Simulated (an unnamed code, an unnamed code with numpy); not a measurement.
# MgO (Periclase): the band gap under zero-point and thermal motion, part 2 of 5

Wanted: the zero-point renormalisation and temperature dependence of the gap of MgO (Periclase).

unnamed code; DFT PBEsol, scalar-relativistic, plane waves, PAW.

So far, gap on the ground-state mesh (eV): step 2 (run at the given cell) 4.60; step 3 (smearing width 0.01 eV, other band count) 4.60.

The database entry behind the starting cell differs from later determinations by our own check (about 0.1 % long), so it need not match the best structure at ambient conditions.

### Step 6. Frozen phonon, amplitude 0.20907 amu½ Å

The atoms are displaced along one zone-centre mode by its zero-point amplitude, in both senses: the odd part gives the linear coupling, the even part the shift of the gap.

File input.yaml:

```yaml
crystal:
  lattice:
    - [0.0, 2.1085, 2.1085]
    - [2.1085, 0.0, 2.1085]
    - [2.1085, 2.1085, 0.0]
  atoms:
    - { symbol: Mg, position: [-0.0063355373, -0.0063355373, 0.0063355373] }
    - { symbol: O, position: [0.5096259075, 0.5096259075, 0.4903740925] }
kpoints:
  mp_grid: { grid: [10, 10, 10] }
hamiltonian:
  xc: pbesol
scf:
  occupations: { method: gaussian, width: 0.01 }
  n_extra_bands: 8
  convergence: { dr2_threshold: 1.0e-10 }
output:
  eigenvalues: true
  eigenstates: { kpoints: [[0.0, 0.0, 0.0], [0.0, 0.0, 0.0]] }
```

Run with:

```console
$ dft run input.yaml --threads 8 --pin off --max-ram 16384MiB --backend cpu --events-out ev --progress --plain --runs-dir out
```

Numbers of over 12 decimals in the logs are rounded to 6 here.

Output:

```text
[...]
Crystal: 2 atoms, lattice volume = 18.748 Å³
Basis set: ecut = 420 eV, 339 PW (Γ)
Bands: 16, of which v1, the nominal top of the filled ones, is band 8 counted from 1 (7 counted from 0)
Symmetry: 8 space group operations
[...]
k-points: 102 of 1000 (time reversal used)
[...]
SCF iter   1: F=—  HF=-2475.868275 eV  |F-HF|=—  |Δ(HF+E_count)|=         —  Δρ=1.44e-2  dr2=3.10e-2  ethr=1.77e-3  ⟨swp⟩=6.0  Hψ=8484  notcnv=0
[...]
SCF iter   7: F=-2475.859253 eV  HF=-2475.859253 eV  |F-HF|=1.82e-12  |Δ(HF+E_count)|=  4.87e-11  Δρ=1.52e-7  dr2=2.47e-12  ethr=1.00e-12  ⟨swp⟩=6.0  Hψ=4802  notcnv=0
SCF 1 converged in 7 iterations: F = -2475.859253 eV  dr2 = 2.47e-12
[...]
SCF converged after 7 iterations
Free energy (F): -2475.859253 eV
[...]
Internal energy: -2475.859253 eV  (E = F + TS)
E sigma→0 (E₀):  -2475.859253 eV
Fermi energy:    10.265226 eV
[...]
--- Band table (eV; the first three rows and the last of 102) ---
  k-point 0: bands = [... 4 lower, -9.2085, 7.9596, 7.9658, 7.9658, 12.5647, 23.6327, 23.6426, 23.6426, ... 4 higher]
  k-point 1: bands = [... 4 lower, -9.0980, 7.3010, 7.8960, 7.8983, 13.1987, 22.3526, 23.8739, 23.8780, ... 4 higher]
  k-point 2: bands = [... 4 lower, -8.7947, 5.9713, 7.7257, 7.7280, 14.3929, 20.8282, 24.3425, 24.3490, ... 4 higher]
  k-point 101: bands = [... 4 lower, -7.6475, 3.8756, 6.6171, 6.6171, 16.9226, 17.7701, 20.9061, 26.7630, ... 4 higher]
```

Wall time 0.8 s (8 threads of Intel Xeon at 2.70GHz, shared host); peak memory 0.34 GiB; 3.4 s of CPU time.

This step gave:

```yaml
free_energy: -2475.8593 eV
energy_per_atom: -1237.9296 eV
gap_on_the_ground_state_mesh: 4.599 eV
direct_gap_on_the_ground_state_mesh: 4.599 eV
```

From the run's Fermi level; bands 1 to 8 are filled. Levels at the listed points:

```csv
k1,k2,k3,band 6 (eV),band 7 (eV),band 8 (eV),band 9 (eV),band 10 (eV),band 11 (eV)
0,0,0,-2.306,-2.3,-2.3,2.299,13.37,13.38
0,0,0,-2.306,-2.3,-2.3,2.299,13.37,13.38
```

### Step 7. Frozen phonon, amplitude -0.20907 amu½ Å

input.yaml, the sections that differ from step 6:

```yaml
crystal:
  lattice:
    - [0.0, 2.1085, 2.1085]
    - [2.1085, 0.0, 2.1085]
    - [2.1085, 2.1085, 0.0]
  atoms:
    - { symbol: Mg, position: [0.0063355373, 0.0063355373, -0.0063355373] }
    - { symbol: O, position: [0.4903740925, 0.4903740925, 0.5096259075] }
# kpoints, hamiltonian, scf, output: as in step 6
```

Output:

```text
[...]
Crystal: 2 atoms, lattice volume = 18.748 Å³
Basis set: ecut = 420 eV, 339 PW (Γ)
Bands: 16, of which v1, the nominal top of the filled ones, is band 8 counted from 1 (7 counted from 0)
Symmetry: 8 space group operations
[...]
k-points: 102 of 1000 (time reversal used)
[...]
--- Band table (eV; the first three rows and the last of 102) ---
  k-point 0: bands = [... 4 lower, -9.2085, 7.9596, 7.9658, 7.9658, 12.5647, 23.6327, 23.6426, 23.6426, ... 4 higher]
  k-point 1: bands = [... 4 lower, -9.0980, 7.3010, 7.8960, 7.8983, 13.1987, 22.3526, 23.8739, 23.8780, ... 4 higher]
  k-point 2: bands = [... 4 lower, -8.7947, 5.9713, 7.7257, 7.7280, 14.3929, 20.8282, 24.3425, 24.3490, ... 4 higher]
  k-point 101: bands = [... 4 lower, -7.6475, 3.8756, 6.6171, 6.6171, 16.9226, 17.7701, 20.9061, 26.7630, ... 4 higher]
[key lines of the parts left out:]
SCF converged after 7 iterations
Free energy (F): -2475.859253 eV
Fermi energy:    10.265226 eV
```

Elapsed: 0.83 s, on 8 threads; peak memory 0.34 GiB; 3.5 s of CPU time.

### Step 8. Shifts by mode

The pairs of runs are combined mode by mode.

This step: DFT PBEsol, scalar-relativistic, plane waves, PAW (unnamed code with numpy post-processing).

This step gave:

```
zero-point shift from zone-centre modes : 2 meV
```

D: r.m.s. linear shift or splitting per unit displacement, normalised to the mass of the cell; one member of each degenerate set; blank for odd modes whose small values are second-order splittings. Frozen modes, by row:

| mode | symmetry | frequency (cm⁻¹) | degeneracy | \|D\| at the valence edge (eV/Å) | \|D\| at the conduction edge (eV/Å) | gap shift at the zero-point amplitude, one mode (meV) | frequency from the energy (cm⁻¹) |
| --- | --- | --- | --- | --- | --- | --- | --- |
| 4 | T1u | 385.7 | 3 | - | - | 0.68 | 388.8 |

Zone-centre optical modes alone, quadratic order. Gap shift against temperature:

```csv
temperature (K),gap shift (meV)
0,2
100,2
200,2.3
300,2.8
400,3.4
600,4.7
800,6.1
```

### Step 9. Phonons, q mesh 3×3×3

This step: DFT PBEsol, scalar-relativistic, plane waves, PAW (unnamed code).

File input.yaml:

```yaml
crystal:
  lattice:
    - [0.0, 2.1085, 2.1085]
    - [2.1085, 0.0, 2.1085]
    - [2.1085, 2.1085, 0.0]
  atoms:
    - { symbol: Mg, position: [0.0, 0.0, 0.0] }
    - { symbol: O, position: [0.5, 0.5, 0.5] }
kpoints:
  mp_grid: { grid: [12, 12, 12] }
hamiltonian:
  xc: pbesol
scf:
  occupations: { method: fixed }
output:
  eigenvalues: true
phonons:
  method: dfpt
  qmesh: [3, 3, 3]
  temperatures: { t_max: 1000, t_step: 50 }
  qpath:
    path:
      - [[0.0, 0.0, 0.0], [0.5, 0.0, 0.5], [0.625, 0.25, 0.625]]
      - [[0.375, 0.375, 0.75], [0.0, 0.0, 0.0], [0.5, 0.5, 0.5], [0.5, 0.25, 0.75], [0.5, 0.0, 0.5]]
    npoints: 10
```

Output:

```text
[...]
Crystal: 2 atoms, lattice volume = 18.748 Å³
Basis set: ecut = 420 eV, 339 PW (Γ), exchange–correlation on 40×40×40 points (8 copies of the dense FFT grid, shifted against one another)
Bands: 12, of which v1, the nominal top of the filled ones, is band 8 counted from 1 (7 counted from 0)
Symmetry: 48 space group operations
k-points: 72 of 1728
[...]
SCF iter   1: F=—  HF=-2475.880958 eV  |F-HF|=—  |Δ(HF+E_count)|=         —  Δρ=1.45e-2  dr2=3.15e-2  ethr=1.77e-3  ⟨swp⟩=4.7  Hψ=4504  notcnv=0  defer=129
[...]
SCF iter   8: F=-2475.871377 eV  HF=-2475.871377 eV  |F-HF|=4.55e-13  |Δ(HF+E_count)|=  8.19e-12  Δρ=4.21e-8  dr2=1.15e-13  ethr=1.00e-12  ⟨swp⟩=5.0  Hψ=3158  notcnv=0
SCF 1 converged in 8 iterations: F = -2475.871377 eV  dr2 = 1.15e-13
[...]
k-points: 163 of 1728 (irreducible under 8 space group operations, time reversal used)
[...]
SCF iter   3: F=-2475.871377 eV  HF=-2475.871377 eV  |F-HF|=1.36e-12  |Δ(HF+E_count)|=  9.09e-13  Δρ=8.11e-8  dr2=5.04e-13  ethr=1.00e-12  ⟨swp⟩=1.0  Hψ=4564  notcnv=0
SCF 2 converged in 3 iterations: F = -2475.871377 eV  dr2 = 5.04e-13
[...]
SCF converged after 8 iterations
Free energy (F): -2475.871377 eV
[...]
Internal energy: -2475.871377 eV  (E = F + TS)
E sigma→0 (E₀):  -2475.871377 eV
Fermi energy:    7.970071 eV
[...]
--- Band table (eV; the first three rows and the last of 72) ---
  k-point 0: bands = [... 4 lower, -9.2065, 7.9701, 7.9701, 7.9701, 12.5702, 23.6251, 23.6251, 23.6251]
  k-point 1: bands = [... 4 lower, -9.1292, 7.4911, 7.9224, 7.9224, 13.0309, 22.6423, 23.7936, 23.7936]
  k-point 2: bands = [... 4 lower, -8.9109, 6.4423, 7.7950, 7.7950, 13.9990, 21.2611, 24.1905, 24.1905]
  k-point 71: bands = [... 4 lower, -7.5783, 4.9992, 4.9992, 6.1860, 19.4541, 19.4541, 20.0034, 23.3253]
--- Phonons (Γ-DFPT): 2 representative perturbations + reference (Σ response iterations 7) ---
  ASR residual: 1.062e-5 → 0.000e0 eV/Å²; symmetrization residual: 1.415e-6 eV/Å²
  ASR residual per site (eV/Å²): 1.06e-5 8.95e-6
  Γ frequencies (cm⁻¹): 0.00 0.00 0.00 385.65 385.65 385.65
  Unit cell's response to a homogeneous field, on a k mesh of 12×12×12: 1 representative field direction (Σ response iterations 6)
  ε∞ (high-frequency dielectric tensor):
        3.248141    -0.000000     0.000000
        0.000000     3.248141    -0.000000
        0.000000     0.000000     3.248141
  ε⁰ (static dielectric tensor): not given — the deck does not say what the cell's rigid motions are, and on a molecule in a box or a wire the rigid rotations would enter the sum over the modes at Γ. For a crystal or a slab, whose only rigid motions are the translations, set phonons.rigid_motions: translations.
  Born effective charges Z* (e; rows j = field, columns β = displacement):
    site 0:
         1.98117    0.00000    0.00000
         0.00000    1.98117    0.00000
         0.00000   -0.00000    1.98117
    site 1:
        -1.98117   -0.00000   -0.00000
        -0.00000   -1.98117   -0.00000
         0.00000    0.00000   -1.98117
  Z* charge neutrality: 2.588e-6 e pre-enforcement
[...]
optical modes at Γ without the LO–TO term, one row a degenerate level:
      ω (cm⁻¹)  modes    IR ((D/Å)²/amu)
        385.65      3            28.1571
  optical modes at Γ + LO–TO along q̂ = [1.0000, 0.0000, 0.0000]:
      ω (cm⁻¹)  modes    IR ((D/Å)²/amu)
        385.65      2            18.7714
        690.98      1             9.3857
  optical modes at Γ + LO–TO along q̂ = [0.0000, 1.0000, 0.0000]:
      ω (cm⁻¹)  modes    IR ((D/Å)²/amu)
        385.65      2            18.7714
        690.98      1             9.3857
  optical modes at Γ + LO–TO along q̂ = [0.0000, 0.0000, 1.0000]:
      ω (cm⁻¹)  modes    IR ((D/Å)²/amu)
        385.65      2            18.7714
        690.98      1             9.3857
--- Phonons (arbitrary-q DFPT): 4 irreducible q on the 3×3×3 mesh ---
  q = [0.0000, 0.0000, 0.0000] (star 1, of the zone-centre solve; hermiticity 5.36e-7, symmetrization 1.15e-12): -0.00 -0.00 0.00 385.65 385.65 385.65
  q = [0.0000, 0.0000, 0.3333] (star 8, 2 solved perturbations on 936 of 1728 k-point pairs; hermiticity 7.46e-8, symmetrization 4.88e-9): 223.81 223.81 368.04 368.04 407.82 631.74
  q = [0.0000, 0.3333, 0.3333] (star 6, 4 solved perturbations in 1608 linear systems a pass and spin channel, the states on 510 of 1728 k-point pairs; hermiticity 2.00e-7, symmetrization 1.00e-7): 253.32 253.32 382.53 421.95 421.95 561.30
[...]
sum rule: each row above includes the acoustic sum rule's correction from the zone centre's row sums; it moved no ω² by more than (0.39 cm⁻¹)²
  mesh force constants: q→R imaginary residual 1.38e-16; ASR residual 1.062e-5 → 0.000e0 eV/Å²; symmetrization residual 7.105e-15 eV/Å²
  interpolated dispersion: 63 rows × 6 modes
  density of states and harmonic sums: on the 27×27×27 q-mesh, interpolated from the force constants of a 3×3×3 supercell (with the dipole–dipole term)
  largest difference from the sums on the solved wave vectors: F 1.60e-2 eV, S 2.58e-5 and C_V 9.39e-6 eV/K
  zero-point energy: 0.143854 eV/cell   skipped modes (ω ≤ 0): 3   left out of the sums: 2.54e-5 of the cell's modes: C_V's classical limit lies that fraction below 3 k_B per atom; for a crystal, a wire or a layer, F and S can be off by more, and a phonons.interpolated_qmesh denser along its periods is the remedy for the sampling
```

The job ended after 24 s (8 threads; peak memory 0.84 GiB; 2.3 min of CPU time).

Numbers from this step:

* free energy: -2475.8714 eV
* energy per atom: -1237.9357 eV
* Γ frequencies: 0, 0, 0, 385.6, 385.6, 385.6 cm⁻¹ (negative: imaginary), no LO-TO term
* ε static absent: rigid_motions_undeclared
* lowest on path: 0 cm⁻¹
* zero point energy: 0.1439 eV/cell
* unstable on mesh: no
* share imaginary: 0
* highest frequency: 689.7 cm⁻¹
* mean frequency: 386.8 cm⁻¹
* Debye temperature moment2: 748 K, from the second moment of the spectrum
* log mean frequency: 368.6 cm⁻¹
* gap on the ground-state mesh: 4.600 eV
* direct gap on the ground-state mesh: 4.600 eV

LO-TO term included. The phonon branches at the labelled points (cm⁻¹):

```csv
point,branch 1,branch 2,branch 3,branch 4,branch 5,branch 6
Γ,0,0,0,386,386,691
halfway,209,209,324,410,410,601
X,281,281,396,438,438,548
halfway,283,311,393,430,450,539
U,287,375,384,407,478,512
jump to K,287,375,384,407,478,512
halfway,206,247,349,356,420,622
Γ,0,0,0,386,386,691
halfway,175,175,318,375,375,658
L,274,274,356,356,535,560
halfway,288,320,382,429,468,534
W,338,363,363,426,489,489
halfway,309,312,390,434,452,530
X,281,281,396,438,438,548
```

The phonon branches as a text plot (rows in cm⁻¹):

```
    677 |***                      **********
    648 |   *                    *          **
    619 |    **                 *             *
    590 |      *               *               **
    561 |       ******       **                  ****           *
    533 |             ****  *                    *** ***     ***
    504 |                 **                    *   **  ** **
    475 |                ** *                  *      * *****
    446 |           *****    ***                       *     ****
    417 |    *******   ******** **            *      ** ******
    389 |****    ***********   *  ***********       * ** *  *****
    360 |       *        * *********         *********   ***
    331 |      *        *    **             *         ********
    302 |              *       * *                  *****     *
    274 |    **  **************            *    ******         **
    245 |       *              ** **          **
    216 |   *  *                *            *
    187 |    **                  *        * *
    158 |                        ****
    130 |  **                     **     * *
    101 |  *                        *     *
     72 | *                         **  **
     43 | *                          *  *
     14 |*                            **
         Γ           X  U|K            Γ         L        W     X
```

Tetrahedra on 27 27 27, mean over bins of 10 cm⁻¹. Phonon density of states against wavenumber; read off at these points:

```csv
wavenumber (cm⁻¹),phonon density of states (1/cm⁻¹/cell)
5,0
35,1.0e-4
75,4.8e-4
105,9.6e-4
135,0.00164
165,0.00258
205,0.00454
235,0.00724
265,0.0145
285,0.0288
305,0.0139
335,0.00922
365,0.0240
395,0.0399
425,0.0314
435,0.0209
465,0.0109
495,0.00291
535,0.0110
545,0.0117
565,0.00694
595,0.00466
625,0.0035
665,0.00197
695,1.0e-5
```

On this path the spectrum ends at 691 cm⁻¹ (at Γ). No branch goes imaginary on this path.

### Step 10. Reference at rest, 54 atoms

System of this step: MgO (Periclase). The cell holds 54 atoms: 27 Mg and 27 O. Its edges and angles: a = 8.946 Å, b = 8.946 Å, c = 8.946 Å, α = 60.0°, β = 60.0°, γ = 60.0°. It derives from MgO, repeated 3×3×3.

File input.yaml:

```yaml
crystal:
  lattice:
    - [0.0, 6.3255, 6.3255]
    - [6.3255, 0.0, 6.3255]
    - [6.3255, 6.3255, 0.0]
  atoms:
    - { symbol: Mg, position: [0.0, 0.0, 0.0] }
    - { symbol: Mg, position: [0.3333333333, 0.0, 0.0] }
    - { symbol: Mg, position: [0.6666666667, 0.0, 0.0] }
    - { symbol: Mg, position: [0.0, 0.3333333333, 0.0] }
    - { symbol: Mg, position: [0.3333333333, 0.3333333333, 0.0] }
    - { symbol: Mg, position: [0.6666666667, 0.3333333333, 0.0] }
    - { symbol: Mg, position: [0.0, 0.6666666667, 0.0] }
    - { symbol: Mg, position: [0.3333333333, 0.6666666667, 0.0] }
    - { symbol: Mg, position: [0.6666666667, 0.6666666667, 0.0] }
    - { symbol: Mg, position: [0.0, 0.0, 0.3333333333] }
    - { symbol: Mg, position: [0.3333333333, 0.0, 0.3333333333] }
    - { symbol: Mg, position: [0.6666666667, 0.0, 0.3333333333] }
    - { symbol: Mg, position: [0.0, 0.3333333333, 0.3333333333] }
    - { symbol: Mg, position: [0.3333333333, 0.3333333333, 0.3333333333] }
    - { symbol: Mg, position: [0.6666666667, 0.3333333333, 0.3333333333] }
    - { symbol: Mg, position: [0.0, 0.6666666667, 0.3333333333] }
    - { symbol: Mg, position: [0.3333333333, 0.6666666667, 0.3333333333] }
    - { symbol: Mg, position: [0.6666666667, 0.6666666667, 0.3333333333] }
    - { symbol: Mg, position: [0.0, 0.0, 0.6666666667] }
    - { symbol: Mg, position: [0.3333333333, 0.0, 0.6666666667] }
    - { symbol: Mg, position: [0.6666666667, 0.0, 0.6666666667] }
    - { symbol: Mg, position: [0.0, 0.3333333333, 0.6666666667] }
    - { symbol: Mg, position: [0.3333333333, 0.3333333333, 0.6666666667] }
    - { symbol: Mg, position: [0.6666666667, 0.3333333333, 0.6666666667] }
    - { symbol: Mg, position: [0.0, 0.6666666667, 0.6666666667] }
    - { symbol: Mg, position: [0.3333333333, 0.6666666667, 0.6666666667] }
    - { symbol: Mg, position: [0.6666666667, 0.6666666667, 0.6666666667] }
    - { symbol: O, position: [0.1666666667, 0.1666666667, 0.1666666667] }
    - { symbol: O, position: [0.5, 0.1666666667, 0.1666666667] }
    - { symbol: O, position: [0.8333333333, 0.1666666667, 0.1666666667] }
    - { symbol: O, position: [0.1666666667, 0.5, 0.1666666667] }
    - { symbol: O, position: [0.5, 0.5, 0.1666666667] }
    - { symbol: O, position: [0.8333333333, 0.5, 0.1666666667] }
    - { symbol: O, position: [0.1666666667, 0.8333333333, 0.1666666667] }
    - { symbol: O, position: [0.5, 0.8333333333, 0.1666666667] }
    - { symbol: O, position: [0.8333333333, 0.8333333333, 0.1666666667] }
    - { symbol: O, position: [0.1666666667, 0.1666666667, 0.5] }
    - { symbol: O, position: [0.5, 0.1666666667, 0.5] }
    - { symbol: O, position: [0.8333333333, 0.1666666667, 0.5] }
    - { symbol: O, position: [0.1666666667, 0.5, 0.5] }
    - { symbol: O, position: [0.5, 0.5, 0.5] }
    - { symbol: O, position: [0.8333333333, 0.5, 0.5] }
    - { symbol: O, position: [0.1666666667, 0.8333333333, 0.5] }
    - { symbol: O, position: [0.5, 0.8333333333, 0.5] }
    - { symbol: O, position: [0.8333333333, 0.8333333333, 0.5] }
    - { symbol: O, position: [0.1666666667, 0.1666666667, 0.8333333333] }
    - { symbol: O, position: [0.5, 0.1666666667, 0.8333333333] }
    - { symbol: O, position: [0.8333333333, 0.1666666667, 0.8333333333] }
    - { symbol: O, position: [0.1666666667, 0.5, 0.8333333333] }
    - { symbol: O, position: [0.5, 0.5, 0.8333333333] }
    - { symbol: O, position: [0.8333333333, 0.5, 0.8333333333] }
    - { symbol: O, position: [0.1666666667, 0.8333333333, 0.8333333333] }
    - { symbol: O, position: [0.5, 0.8333333333, 0.8333333333] }
    - { symbol: O, position: [0.8333333333, 0.8333333333, 0.8333333333] }
kpoints:
  mp_grid: { grid: [2, 2, 2] }
hamiltonian:
  xc: pbesol
scf:
  occupations: { method: gaussian, width: 0.01 }
  n_extra_bands: 13
output:
  stress: true
  eigenvalues: true
  eigenstates: { kpoints: [[0.0, 0.0, 0.0], [0.0, 0.0, 0.0]] }
```

Output:

```text
[...]
Crystal: 54 atoms, lattice volume = 506.191 Å³
Basis set: ecut = 420 eV, 9841 PW (Γ)
Bands: 229, of which v1, the nominal top of the filled ones, is band 216 counted from 1 (215 counted from 0)
Symmetry: 1296 space group operations
[...]
k-points: 3 of 8
[...]
-0.000000      -0.331043      -0.000000
       -0.000000       0.000000      -0.331043
  P = ⅓ Tr σ = -0.3310 GPa (-3.310 kbar)
--- Band table (eV) ---
  k-point 0: bands = [... 212 lower, 7.4700, 7.9708, 7.9708, 7.9708, 12.5707, 15.4895, 15.4895, 15.4895, ... 9 higher]
  k-point 1: bands = [... 212 lower, 7.7958, 7.7958, 7.7958, 7.7958, 13.9995, 13.9995, 15.6994, 16.1380, ... 9 higher]
  k-point 2: bands = [... 212 lower, 7.6534, 7.6534, 7.6534, 7.6534, 14.4849, 14.4849, 15.5314, 15.5314, ... 9 higher]
[key lines of the parts left out:]
SCF converged after 7 iterations
Free energy (F): -66848.516772 eV
Fermi energy:    10.270774 eV
```

Run time: 8.2 s. Hardware: 8 threads; peak memory 1.8 GiB; 50 s of CPU time.

The run ends at a pressure of -0.33 GPa.

(Part 2 of 5 ends here.)

[Launcher and loader lines and one remark on files are left out of these logs.]

[Logs are printed without paths, hosts, clocks, repeated set-up lines and the standing remarks that a program may print on its own settings, such as how far it seeks lower states.]

[Hosts, paths, dates, database ids (printed as entryN), source tags and the programs' standing remarks are cut or masked in the printed files.]
